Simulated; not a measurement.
# Al2O3 (R-3c): V_Al-V_O, q = +1, part 2 of 2

Wanted: the geometry of V_Al-V_O at charge +1 in Al2O3 (R-3c), and the states that it brings. We take a cell of 80 host atoms with 1 Al and 1 O taken out.

Plane-wave PAW DFT, PBEsol; relaxation and single points of a defect supercell at fixed charge in a uniform background.

So far: The starting structure; Relaxing the atoms, PBEsol.

### 3. Single point

Level of this step: plane-wave PAW DFT, PBEsol; single point of a charged defect supercell on the structure relaxed with PBEsol; PAW set soft_1.

The relaxed structure is kept and the sampling changed to a 2×2×2 shifted mesh. This run also reports how far each state near the gap is spread, and the spin density at the nuclei.

The sampling is now a 2×2×2 shifted mesh.

The input, qp1_M2.point/input.yaml:

```yaml
crystal:
  checkpoint: "../qp1_M2.relax.run"
  host: checkpoint
total_charge: 1
basis:
  ecutwfc: 420
  xc_grid: 2
hamiltonian:
  xc: pbesol
  pseudopotentials: { kind: paw, paw: { folder: soft_1 }, xc_functional: pbe }
kpoints:
  mp_grid: { grid: [2, 2, 2], shift: [0.5, 0.5, 0.5] }
magnetization:
  spin_polarized: true
  initial_magnetization: 2
  spin_locking: { lock_magnetization: hard }
scf:
  occupations: { method: fermi_dirac, width: 0.01 }
  max_iter: 80
output:
  forces: true
  eigenvalues: true
  charged_corrections:
    epsilon: [3.29, 3.29, 3.26]
    static_epsilon: [9.66, 9.66, 11.75]
    defect_position: [0.525512, 0.35197, 0.449054]
  eigenstates: { localisation: true }
  populations: true
  efg: {}
  band_densities: [{ bands: [v1, v1] }, { bands: [c1, c1] }]
  write_density: true
  write_potential: true
  volumetric_format: npy
checkpoint:
  read: "../qp1_M2.relax.run"
  write: "../qp1_M2.point.run"
  compress: false
  write_wavefunctions: false
  write_every: 100000
```

Launch:

```bash
$ dft run input.yaml --threads 4 --pin off --max-ram 7536MiB --backend cpu --events-out ev --progress --plain --runs-dir out
```

Numbers of over 12 decimals in the logs are rounded to 6 here.

The log of the run:

```text
[...]
crystal.checkpoint: the structure is that of <dir>, a `relax` run, at its step 7: its result, under pbesol at a charge of 1 e; 78 atoms read, 0 with a starting moment; crystal.structure_sha256 for this input is
[...]
Crystal: 78 atoms, lattice volume = 684.717 Å³
Basis set: ecut = 420 eV, 13355 PW (Γ), exchange–correlation on 144×144×144 points (8 copies of the dense FFT grid, shifted against one another)
Bands: 266, of which v1, the nominal top of the filled ones, is band 187 counted from 1 (186 counted from 0)
Symmetry: 1 space group operations
[...]
k-points: 4 of 8 (time reversal used)
[...]
Stability of the state it starts from, as read at its close in the collinear treatment: not read negative (Ritz values of 1 − χ₀K, real part plus size of imaginary part, from 0.95 to 1.0, by its mixing steps under no symmetry); [...]
Starting moments: Σ|m| = 2 μB on 78 of 78 sites; this step starts from the density that it was given
[...]
iter 1 solved again at ethr=5.88e-6 eV; its pass at ethr=3.10e-3 eV (dr2=2.20e-2 eV) is discarded
SCF iter   1: F=—  HF=-42743.413856 eV  |F-HF|=—  |Δ(HF+E_count)|=         —  Δρ=1.84e-3 (↑2.40e-4 ↓1.84e-3)  dr2=2.20e-2  dr2_m=5.33e-3  M=2.000 μB ∫|m|=2.146 μB  β_m=0.30  ethr=5.88e-6  ⟨swp⟩=12.5  Hψ=16116  notcnv=0  defer=41
[...]
spin=Collinear: Kerker preconditioning applied to the charge; magnetization (m = ρ↑ − ρ↓) channel mixes plain (no charge-response kernel on spin).
SCF iter   2: F=—  HF=-42743.413810 eV  |F-HF|=—  |Δ(HF+E_count)|=   4.61e-5  Δρ=1.98e-3 (↑2.45e-4 ↓1.98e-3)  dr2=2.84e-2  dr2_m=5.81e-3  M=2.000 μB ∫|m|=2.147 μB  β_m=0.28  ethr=5.88e-6  ⟨swp⟩=2.0  Hψ=2606  notcnv=0  defer=54
[...]
SCF iter  17: F=-42743.413273 eV  HF=-42743.413273 eV  |F-HF|=1.11e-9  |Δ(HF+E_count)|=  5.68e-10  Δρ=5.43e-7 (↑1.79e-7 ↓5.43e-7)  dr2=2.82e-9  dr2_m=5.38e-10  M=2.000 μB ∫|m|=2.145 μB  ethr=8.95e-12  ⟨swp⟩=6.8  Hψ=9015  notcnv=0
SCF 1 converged in 17 iterations: F = -42743.413273 eV  dr2 = 2.82e-9
[...]
SCF converged after 17 iterations
[...]
Magnetization: 2.0000 μB (188.0000 up, 186.0000 down)
Absolute magnetization: 2.1462 μB (∫|ρ↑−ρ↓|, with the PAW one-centre terms)
[...]
Per-site moments (μB) at R_I (Å): [(-0.00145058, 0.770305), (-9.692022671706756e-5, 0.761707), (2.9258470248989623e-5, 0.758409), [... 75 left out ...]
Free energy (F): -42743.413273 eV
[...]
Internal energy: -42743.409322 eV  (E = F + TS)
E sigma→0 (E₀):  -42743.411298 eV
Entropy (-TS):   -0.003951 eV (-0.051 meV/atom)
Fermi energy:    7.418802 (↑ 9.399804, ↓ 7.418802) eV
[...]
--- Forces (eV/Å), atoms counted from 1 ---
  atom   1  Al    -0.04978855    -0.04907764    -0.00160709
  atom   2  Al    -0.01132252     0.00921354    -0.00485106
  [... 12 atoms left out ...]
  atom  15  O     -0.01341935     0.00493060     0.00381599
  [... 1 atom left out ...]
  atom  17  O     -0.05276018     0.01066657     0.03848109
  [... 1 atom left out ...]
  atom  19  O     -0.03285218    -0.07079303    -0.04994159
  [... 5 atoms left out ...]
  atom  25  O      0.08533674     0.03768383    -0.07775488
  [... 14 atoms left out ...]
  atom  40  Al     0.01223272    -0.02041667    -0.01287325
  [... 5 atoms left out ...]
  atom  46  O      0.00844235     0.04826667     0.06902704
  [... 1 atom left out ...]
  atom  48  O     -0.03069030     0.01088103    -0.00499479
  [... 2 atoms left out ...]
  atom  51  Al     0.03332698    -0.01955000     0.02712724
  atom  52  Al     0.01251285     0.00550032    -0.01730561
  [... 2 atoms left out ...]
  atom  55  O     -0.01576408    -0.01114504    -0.00271124
  [... 23 atoms left out ...]
  max |Σ_I F_I| component: 1.54e-5 eV/Å
--- PAW observables at the nuclei: V_zz in 10²¹ V/m², potentials from the cell's mean, atoms counted from 1 ---
  [... 28 lines on atoms farther from the defect left out ...]
  atom  15  O  V_zz =    -4.235221   η = 0.4230   by run symmetry: allowed
            electrostatic potential = -624.037774 V   contact ρ = 2145.043096 e/Å³   contact ρ_s (e/Å³): all electrons -0.012541, valence -0.010762
  [... 2 lines on atoms farther from the defect left out ...]
  atom  17  O  V_zz =    -3.163845   η = 0.7612   by run symmetry: allowed
[...]
atom  19  O  V_zz =    +6.932365   η = 0.5589   by run symmetry: allowed
[...]
atom  25  O  V_zz =    +7.756140   η = 0.5540   by run symmetry: allowed
[...]
atom  40  Al V_zz =    +3.246321   η = 0.1731   by run symmetry: allowed
[...]
atom  46  O  V_zz =    +1.313675   η = 0.4761   by run symmetry: allowed
[...]
atom  48  O  V_zz =    -3.150919   η = 0.7223   by run symmetry: allowed
[...]
atom  51  Al V_zz =    +2.435030   η = 0.4158   by run symmetry: allowed
[...]
atom  52  Al V_zz =    +1.873514   η = 0.6120   by run symmetry: allowed
[...]
atom  55  O  V_zz =    -3.009726   η = 0.8307   by run symmetry: allowed
[...]
F Makov-Payne    = n/a  (the rows are of the electrons' constant alone; dft place-levels tells what screens the charge)
[...]
--- Band table (eV; the first three rows and the last of 8) ---
[...]
[... further k-points left out ...]
--- Löwdin populations: 78 sites ---
  site symbol       q [e]    m [muB]
     0     Al      1.7384    -0.0100
     1     Al      1.7387    -0.0009
  [... 12 atoms left out ...]
    14      O      6.7546     0.0012
  [... 1 atom left out ...]
    16      O      6.7373     0.1459
  [... 1 atom left out ...]
    18      O      6.6284     0.3944
  [... 5 atoms left out ...]
    24      O      6.6170     0.4181
  [... 14 atoms left out ...]
    39     Al      1.6972    -0.0009
  [... 5 atoms left out ...]
    45      O      6.7296     0.1801
  [... 1 atom left out ...]
    47      O      6.7656     0.0034
  [... 2 atoms left out ...]
    50     Al      1.6900    -0.0042
    51     Al      1.7077    -0.0006
  [... 2 atoms left out ...]
    54      O      6.7645     0.0140
  [... 23 atoms left out ...]
  spilling = 0.007824 (of n_electrons = 374.000000)
--- Band densities, each state counted as filled ---
  window                                       electrons  max residual (eV)  cut levels
  bands: [v1, v1]                    1.000000 + 1.000000             4.2e-6           0
  bands: [c1, c1]                    1.000000 + 1.000000             7.3e-5           0
```

The job ended after 5.7 min (4 threads of Arm Neoverse N1, shared host; peak memory 3.9 GiB).

In the SCF lines HF is the Harris–Foulkes energy and dr2 the Hartree energy of the density residual, in eV; the loop may stop once dr2 is under the threshold and the program's other checks hold. Hψ counts applications of the Hamiltonian.

Under PBEsol at a 2×2×2 shifted mesh the largest force component on this structure is 0.09 eV/Å.

States next to the filling edge at the first k-point, on the run's own zero (eigenstates.tsv). The participation number counts the atoms that a state is spread over, of 78; bands count from 0.

| spin | band | energy (eV) | occupation | participation | largest share on | share |
| --- | --- | --- | --- | --- | --- | --- |
| down | 180 | 6.887 | 1.00 | 31.8 | O65 | 0.07 |
| down | 181 | 6.970 | 1.00 | 35.8 | O9 | 0.06 |
| down | 182 | 7.011 | 1.00 | 27.3 | O9 | 0.12 |
| down | 183 | 7.104 | 1.00 | 17.2 | O25 | 0.14 |
| down | 184 | 7.357 | 1.00 | 9.0 | O17 | 0.28 |
| down | 185 | 7.408 | 0.75 | 8.2 | O46 | 0.27 |
| down | 186 | 7.440 | 0.11 | 7.5 | O24 | 0.32 |
| down | 187 | 7.647 | 0.00 | 6.0 | O25 | 0.28 |
| down | 188 | 11.624 | 0.00 | 10.3 | Al40 | 0.23 |
| down | 189 | 13.794 | 0.00 | 71.9 | Al40 | 0.03 |
| down | 190 | 14.925 | 0.00 | 36.7 | Al51 | 0.09 |
| up | 182 | 6.875 | 1.00 | 29.8 | O65 | 0.07 |
| up | 183 | 6.922 | 1.00 | 24.4 | O9 | 0.11 |
| up | 184 | 6.993 | 1.00 | 37.8 | O5 | 0.06 |
| up | 185 | 7.016 | 1.00 | 26.5 | O9 | 0.10 |
| up | 186 | 7.109 | 1.00 | 13.4 | O17 | 0.19 |
| up | 187 | 7.179 | 1.00 | 8.4 | O17 | 0.26 |
| up | 188 | 11.615 | 0.00 | 10.3 | Al40 | 0.23 |
| up | 189 | 13.775 | 0.00 | 72.0 | Al40 | 0.03 |
| up | 190 | 14.907 | 0.00 | 38.5 | Al51 | 0.09 |
| up | 191 | 15.171 | 0.00 | 18.1 | Al40 | 0.16 |
| up | 192 | 15.733 | 0.00 | 26.7 | Al52 | 0.12 |

Valence electrons by atom (Löwdin), nearest atoms first, with the excess over far atoms of the same element, which can also hold differences between inequivalent host sites (the log counts sites from 0):

| atom | distance from the centre (Å) | electrons | excess |
| --- | --- | --- | --- |
| O17 | 2.25 | 6.737 | -0.027 |
| O46 | 2.28 | 6.730 | -0.034 |
| Al51 | 2.36 | 1.690 | -0.046 |
| O19 | 2.39 | 6.628 | -0.135 |
| O25 | 2.40 | 6.617 | -0.147 |
| O15 | 2.65 | 6.755 | -0.009 |
| Al40 | 2.70 | 1.697 | -0.039 |
| Al52 | 2.85 | 1.708 | -0.029 |

The largest moments in the atoms' spheres: O25 0.33, O19 0.31, O24 0.26, O46 0.14, O17 0.11, O77 0.09 μB.

Isotropic hyperfine couplings from the contact spin densities (Fermi contact term with core polarisation, no dipolar part), the largest:

| atom | isotope | distance from the centre (Å) | contact spin density (e/Å³) | A (MHz) |
| --- | --- | --- | --- | --- |
| O19 | 17O | 2.39 | 0.257 | -11.5 |
| O25 | 17O | 2.40 | 0.245 | -11.0 |
| Al32 | 27Al | 3.53 | -0.117 | -10.1 |
| Al61 | 27Al | 2.98 | -0.101 | -8.7 |
| Al1 | 27Al | 3.04 | -0.0816 | -7.0 |
| Al62 | 27Al | 3.43 | -0.0795 | -6.9 |
| Al23 | 27Al | 4.40 | -0.0771 | -6.7 |
| Al20 | 27Al | 3.75 | -0.0764 | -6.6 |
| Al33 | 27Al | 3.90 | -0.0734 | -6.3 |
| Al10 | 27Al | 3.06 | -0.0704 | -6.1 |

Spin density in the bc plane at fractional x = 0.526, through the centre, with atoms of O and Al within 0.45 Å of it.

Ten even steps from '0' (0.00 e/Å³) to '9' (0.25 e/Å³), each cell a mean:
```
00000000000000000000000000000
00000000000000000000000000000
00000000000000000000000000000
00000000000000000000000000000
00000000000000000000000000000
00000000000000000000000000000
00000000000000000000000000000
00000000000100000000000000000
00000000000000000000000000000
00000000000000000000000000000
00000000000000000000000000000
00000000000000000000000000000
00000000000000000000000000000
00000000000000000000000000000
00000000000000000000000000000
00000000000000011000000000000
00000000022100014400000000000
00000000029610002410000000000
00000000018920000038300011100
00000000016920000015410000000
00000000001220000001100000000
00000000000000000000000000000
00000000000000000000000000000
00000000000000000000000000000
```
Columns run along b (10.3 Å), rows up along c (10.3 Å). Atoms in or near the plane, at fractional coordinates: O at (0.12, 0.28), O at (0.13, 0.77), O at (0.64, 0.26), O at (0.62, 0.78), Al at (0.07, 0.08), O at (0.37, 0.21), Al at (0.06, 0.58), O at (0.37, 0.71), Al at (0.57, 0.09), O at (0.88, 0.22), Al at (0.57, 0.57), O at (0.87, 0.73).

Valence density in the bc plane at fractional x = 0.526, through the centre, with atoms of O and Al within 0.45 Å of it. It is the smooth field of the valence electrons, not physical close to the nuclei.

Ten steps, logarithmic in the rise over the least value, from '_' (0.0 e/Å³) to '@' (7.4 e/Å³), each cell a mean:
```
__....::----::--==++++--::..____....::::::::--==++==--..__
........::::::::::--==--::::..........::::::::--====--::..
::::............::::::::::::::::::..........::::::::::::::
--====--::....::::----::::::--======--::..::--------::::::
==++##**++--::--==++++==--::--++####**--::--==****++==::::
--++##%%##++----++##%%##++----==##%%%%**----==##@@@@##==::
--==**%%%%**==--==##@@@@%%++----++####**==----**%%@@@@**==
--::==++**++==::--++%%@@%%**==::--==++++==::::--**%%%%##++
--..::--------::..::==****++==::::::------::::::::==++++==
::......::::....____..::------::......::::----::::::::----
......::::....__________......::::::::::::--====--::......
....::::--::..________________....::::------==++++--::..__
__....::::::::..________________..::::--::::--==++==--....
........::::....__________________....::::::::--====--::..
::::::............____________..............::::::::::::::
======--::....::::::::..____..::----::::..::::------::::--
==**##**++--::--==++++--::....--++**++==::::--++****==--::
--++##%%##==----++%%%%##++::::--**##%%**==--==**%%@@##++--
--==**####++----++##@@@@%%++::::==##%%##++----++%%@@@@##==
--::--++++==--::--++##@@%%**==::--==****++--::--++%%%%##++
--::::::----::::::::==****++==::..::--==----::::::==++++++
::::....::::::--::::::::------::....::::------::::..::----
..::::::::::----==--::........::::::::::::--====--::......
....::::------==++++==::..____....::::--::--==++++--::..__
```
Columns run along b (10.3 Å), rows up along c (10.3 Å). Atoms in or near the plane, at fractional coordinates: O at (0.12, 0.28), O at (0.13, 0.77), O at (0.64, 0.26), O at (0.62, 0.78), Al at (0.07, 0.08), O at (0.37, 0.21), Al at (0.06, 0.58), O at (0.37, 0.71), Al at (0.57, 0.09), O at (0.88, 0.22), Al at (0.57, 0.57), O at (0.87, 0.73).

Electrostatic potential energy in the bc plane at fractional x = 0.526, through the centre, with atoms of O and Al within 0.45 Å of it. With pseudopotentials it is smooth inside the atoms' cores, unlike the true potential.

Ten even steps from '_' (-26 eV) to '@' (14 eV), each cell a mean:
```
@@@@@@%%%%%%%%%%%%######%%@@@@@@@@@@%%%%%%%%%%##**##%%@@@@
@@@@@@@@@@@@@@@@%%##++++##%%@@@@@@@@@@@@@@@@%%##**++**##@@
@@@@@@@@@@@@@@@@%%##**++++##%%@@@@@@@@@@@@@@@@%%**++++**%%
%%@@@@@@@@@@@@@@@@%%##**++**%%%%%%%%@@@@@@@@@@%%%%**++**##
%%**==++%%%%%%%%%%####%%####%%##----**%%%%%%%%++==**####%%
%%**..__::##%%%%##..__--##%%%%%%--__..**%%%%%%::____==%%%%
####++..__++%%%%##::____::##%%%%##--..==%%%%%%**______==##
++++****++##%%%%%%##::____++**++++**####%%%%%%%%**::__--**
++****++##%%@@@@@@@@%%**++****==++++++##%%@@@@@@@@%%####**
++##@@**++##%%@@@@@@@@@@@@@@##++**##++++%%@@@@@@@@@@@@@@##
##++****==**%%@@@@@@@@@@@@@@%%##++****==##%%%%%%@@@@@@@@%%
@@##**++++**%%@@@@@@@@@@@@@@@@%%##**++++##%%%%##%%@@@@@@@@
@@@@%%%%##%%%%@@@@@@@@@@@@@@@@@@@@%%%%##%%%%%%##**##%%@@@@
@@@@@@@@@@@@@@@@@@@@@@@@@@@@@@@@@@@@@@@@@@@@%%##**++**##@@
@@@@@@@@@@@@@@@@@@@@@@@@@@@@@@@@@@@@@@@@@@@@@@%%**++++**%%
%%%%%%@@@@@@@@@@@@@@@@@@@@@@@@@@@@@@@@@@@@@@@@@@%%**++**##
%%**--==%%%%%%@@%%####@@@@@@@@@@##++**%%%%%%%%##++**######
%%**..__--##%%%%**..__--%%@@@@@@**....==%%%%%%==____--##%%
####**::::**%%%%##::____::##%%####==__..**%%%%##..____--##
++++++**##%%%%%%%%##::____++**++++**++++##%%%%%%##::__..**
++++**++**%%@@@@@@@@%%**++##++++##**++##%%@@@@@@@@%%######
**++####++**%%@@@@@@@@@@@@@@##++##%%++++%%@@@@@@@@@@@@@@%%
%%**++**++++##%%%%@@@@@@@@@@%%##++**++==##%%%%%%@@@@@@@@@@
@@%%##++++**##%%%%##%%@@@@@@@@@@##**++++##%%%%##%%%%@@@@@@
```
Columns run along b (10.3 Å; values clipped at the 3rd and 97th percentile), rows up along c (10.3 Å). Atoms in or near the plane, at fractional coordinates: O at (0.12, 0.28), O at (0.13, 0.77), O at (0.64, 0.26), O at (0.62, 0.78), Al at (0.07, 0.08), O at (0.37, 0.21), Al at (0.06, 0.58), O at (0.37, 0.71), Al at (0.57, 0.09), O at (0.88, 0.22), Al at (0.57, 0.57), O at (0.87, 0.73).

From the caveats of place-levels on the PBEsol run of this state at a 2×2×2 shifted mesh, each cut to its opening words:

- charge +1 (2 μB): it parts from the run at its places by a charge that spreads by about 2 Å along one vector (1.4 Å or more is wide), by its potential at epsilon [3.29, 3.29, [...]
- charge +1 (2 μB): its displacements don't fall off away from the defect: farther atoms stand 0.029 Å off the host's places

### 4. What came out

```json
{"charge": "+1", "total moment": "2.00 μB, locked in the input", "energy gained in the first finished relaxation of this state as set up": "4.44 eV, from the randomly displaced start", "largest displacement from the ideal sites": "0.26 Å", "atoms nearest to the centre": "O 2.25, O 2.28, Al 2.36, O 2.39, O 2.40, O 2.65, Al 2.70 Å", "correction by place-levels, image charge and alignment (PBEsol)": "-0.26 eV", "states at the filling edge": "filled in part", "largest moment in an atom's sphere": "0.33 μB on O25; 1 other comes within a tenth of that"}
```

**Reading.** At charge +1 the cell relaxes by 4.44 eV from its start (a figure that depends in part on that start) in its first finished relaxation; after the last one (PBEsol) atoms stand up to 0.26 Å from the ideal sites. place-levels (PBEsol) holds charge +1 at 2 μB (lowest) and 0 μB (0.18 eV over the lowest), and puts (+1/0) at 0.28 eV above the valence top, with a gap of 6.04 eV. The energy fell by 4.442 eV from the randomly displaced start; against the sites as typed, Al40 ends farthest off, by 0.26 Å, once the mean shift is taken out. Against a neutral run at the same places, place-levels reads the difference in charge as wide (1.98 Å where it is widest against the cell, wide from 1.36 Å); the carrier so read can be that of either run. Under PBEsol at a 2×2×2 shifted mesh, some levels at the filling edge are filled in part, under a smearing of 0.01 eV. Keep in mind: PBEsol makes the gap too small and tends to spread out bound carriers.

[Logs are printed without paths, hosts, clocks, repeated set-up lines and the standing remarks that a program may print on its own settings, such as how far it seeks lower states.]

[Hosts, paths, dates, database ids (printed as entryN), source tags and the programs' standing remarks are cut or masked in the printed files.]

[A defect's name tells the site on which it was built; relaxed atoms can leave that site.]

[For some hosts the program warned that the k-mesh of the response run may be too coarse for force constants and the static dielectric constant; such warnings are not shown here.]
